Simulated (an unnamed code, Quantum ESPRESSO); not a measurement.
# CsI (Pm-3m): phonons by linear response, part 2 of 2

Wanted: phonon bands, density of states and zone-centre response of CsI (Pm-3m).

Quantum ESPRESSO 7.5; DFT PBEsol, scalar-relativistic, plane waves, PseudoDojo norm-conserving pseudopotentials.

So far. Step 9 (Modes with the sum rule): The rule moves no optical mode by more than 0.1 cm⁻¹. Step 11 (Modes along a direction of q (1 0 0)): The field moves one mode, from 58 to 87 cm⁻¹; the others stay. The relaxed cell has a = 4.508 Å (conventional setting).

## 12. The dispersion under another sum rule (asr crystal)

The sum rule corrects the force constants themselves, so it can shift branches at any wavevector, low ones most.

matdyn.in reads:

```
 &input
    asr='crystal',
    flfrc='x.fc',
    flfrq='x.freq',
    flvec='x.modes',
    q_in_band_form=.true.,
    q_in_cryst_coord=.true.,
 /
8
  0.0000000   0.0000000   0.0000000   8  ! GAMMA
  0.0000000   0.5000000   0.0000000   8  ! X
  0.5000000   0.5000000   0.0000000   8  ! M
  0.0000000   0.0000000   0.0000000   8  ! GAMMA
  0.5000000   0.5000000   0.5000000   8  ! R
  0.0000000   0.5000000   0.0000000   1  ! X
  0.5000000   0.5000000   0.5000000   8  ! R
  0.5000000   0.5000000   0.0000000   1  ! M
```

The run is started by

```bash
$ matdyn.x -in matdyn.in > matdyn.out
```

At the labelled points the branches move by no more than 0.2 cm⁻¹.

## 13. Cross-check with the unnamed code

The same cell goes through another code at the same cutoff. The files are of one family, but the unnamed code's library holds files of its own making for some heavy elements, so those for I may differ. Its k mesh is centred on Γ.

This step: DFT PBEsol, scalar-relativistic, plane waves, norm-conserving pseudopotentials of its library (PseudoDojo's, some remade) (unnamed code).

input.yaml reads:

```yaml
crystal:
  lattice:
    - [4.5079076312, 0.0, 0.0]
    - [0.0, 4.5079076312, 0.0]
    - [0.0, 0.0, 4.5079076312]
  atoms:
    - { symbol: Cs, position: [0.0, 0.0, 0.0] }
    - { symbol: I, position: [0.5, 0.5, 0.5] }
kpoints:
  mp_grid: { grid: [4, 4, 4] }
hamiltonian:
  xc: pbesol
  pseudopotentials: { kind: nc, accuracy: standard }
scf:
  occupations: { method: fixed }
output:
  eigenvalues: true
basis:
  ecutwfc: 952.399
phonons:
  method: dfpt
  dielectric: true
  rigid_motions: translations
  qmesh: [2, 2, 2]
  temperatures: { t_max: 1000, t_step: 50 }
  qpath:
    path:
      - [[0.0, 0.0, 0.0], [0.0, 0.5, 0.0], [0.5, 0.5, 0.0], [0.0, 0.0, 0.0], [0.5, 0.5, 0.5], [0.0, 0.5, 0.0]]
      - [[0.5, 0.5, 0.5], [0.5, 0.5, 0.0]]
    npoints: 12
```

The run is started by

```bash
$ dft run input.yaml --threads 2 --pin off --max-ram 4096MiB --backend cpu --events-out ev --progress --plain --runs-dir out
```

The job ended after 44 s (2 threads; peak memory 0.82 GiB; 84 s of CPU time).

Read from the output:

| Item | Value |
| --- | --- |
| sum-rule residual before enforcement | 1.33e-4 eV/Å² |
| miss of the charge sum rule | 0.003650 e |
| estimated error of the dielectric tensor | 0.01042 |
| estimated error of the Born charges | 0.01232 e |
| mean frequency | 49 cm⁻¹ |
| Debye temperature (second moment) | 94 K |
| logarithmic mean frequency | 47 cm⁻¹ |
| highest optical zone-centre mode (no LO-TO term) | 57.77 cm⁻¹ |
| lowest optical zone-centre mode | 57.77 cm⁻¹ |
| mean high-frequency dielectric constant | 3.498 |
| largest Born charge in size (third of the trace) | 1.321 e |
| mean static dielectric constant | 7.826 |
| highest mode moved by the LO-TO term | 86.41 cm⁻¹ |
| lowest mode on the q mesh (acoustic ones at the zone centre apart) | 35.31 cm⁻¹ |

Transverse modes. Lines of the infrared spectrum (strongest = 100):

```tsv
position (cm⁻¹)	label	IR intensity ((D/Å)²/amu), degenerate modes summed, relative
58	T1u	100
```

The log warns that the force constants on this k mesh are to be taken as unconverged.

## 14. The two compared: QE PseudoDojo and the unnamed code, library NC

Worked out from the results:

```
root-mean-square difference             : 0.06 cm⁻¹
largest difference                      : 0.11 cm⁻¹
root-mean-square difference on the path : 0.1 cm⁻¹
largest difference on the path          : 0.6 cm⁻¹
```

The 12 of 21 modes that differ most. Frequencies side by side:

```tsv
q (reciprocal lattice)	mode	QE PseudoDojo (cm⁻¹)	unnamed code, library NC (cm⁻¹)
0 0 0	4	57.81	57.77
0 0 0	5	57.81	57.77
0 0 0	6	57.81	57.77
0 0 -0.5	3	43.31	43.29
0 0 -0.5	4	43.31	43.29
0 0 -0.5	5	67.2	67.1
0 -0.5 -0.5	1	35.29	35.31
0 -0.5 -0.5	5	66.25	66.16
0 -0.5 -0.5	6	66.25	66.16
-0.5 -0.5 -0.5	4	58.13	58.02
-0.5 -0.5 -0.5	5	58.13	58.02
-0.5 -0.5 -0.5	6	58.13	58.02
```

The two runs side by side. Further quantities:

```tsv
quantity	QE PseudoDojo	unnamed code, library NC
mean ε∞	3.59	3.498
largest Born charge in size (e; the first before, the second after the charge sum rule)	1.384	1.321
```

The interpolated bands of the two lie on top of each other.

At the solved wavevectors the largest difference (acoustic modes at Γ apart) is 0.2 % of the highest mode; the largest Born charge differs by 4.8 %.

## 15. Results

```
space group after relaxation                                                            : Pm-3m
volume per atom                                                                         : 45.8 Å³
gap on the k-mesh                                                                       : 3.84 eV
highest optical zone-centre mode (no LO-TO term)                                        : 57.8 cm⁻¹
highest mode moved by the LO-TO term (probably not converged in the k mesh)             : 87.0 cm⁻¹
mean high-frequency dielectric constant (probably not converged in the k mesh)          : 3.59
largest Born charge in size (third of the trace) (probably not converged in the k mesh) : 1.38 e
mean static dielectric constant (probably not converged in the k mesh)                  : 8.12
q mesh                                                                                  : 2×2×2
lowest mode on the q mesh (acoustic ones at the zone centre apart)                      : 35.3 cm⁻¹
zero-point energy per atom                                                              : 9.14 meV
heat capacity at 300 K                                                                  : 24.8 J/(mol atoms K)
vibrational entropy at 300 K                                                            : 62.1 J/(mol atoms K)
imaginary modes on the q mesh                                                           : none
largest difference from the unnamed code, library NC                                              : 0.11 cm⁻¹
```

In words: CsI (Pm-3m) is dynamically stable on the 2×2×2 mesh; its spectrum reaches 87 cm⁻¹. At the PBEsol level the optical modes of CsI (Pm-3m) at the zone centre (no LO-TO term) lie at 58 cm⁻¹. Along the directions run, the highest mode that the macroscopic field moves lies at 87 cm⁻¹. Lattice motion raises the mean dielectric constant from 3.590 to 8.124. The Born charges miss their sum rule by 0.060 e, a sign that the k mesh or the cutoff is short for the field response. ε∞, the Born charges and what follows from them are probably not converged in the k mesh. The Lyddane-Sachs-Teller relation holds: (ωLO/ωTO)² is 2.26 and ε₀/ε∞ is 2.26. QE PseudoDojo and the unnamed code, library NC agree to 0.11 cm⁻¹ (0.2 % of the highest mode compared) on all solved modes but the acoustic ones at Γ, without the LO-TO term. These are harmonic frequencies at zero temperature: anharmonic shifts and linewidths and thermal expansion are left out. Spin-orbit coupling is left out, which can matter for the heavy elements here. The unnamed code's log warns that force constants on this k mesh are to be taken as unconverged, an error that the frequencies of both programs share.

[Host names and launcher messages were left out of these logs when they were recorded.]

[Logs are printed without paths, hosts, clocks, repeated set-up lines and the standing remarks that a program may print on its own settings, such as how far it seeks lower states.]

[Hosts, paths, dates, database ids (printed as entryN), source tags and the programs' standing remarks are cut or masked in the printed files.]
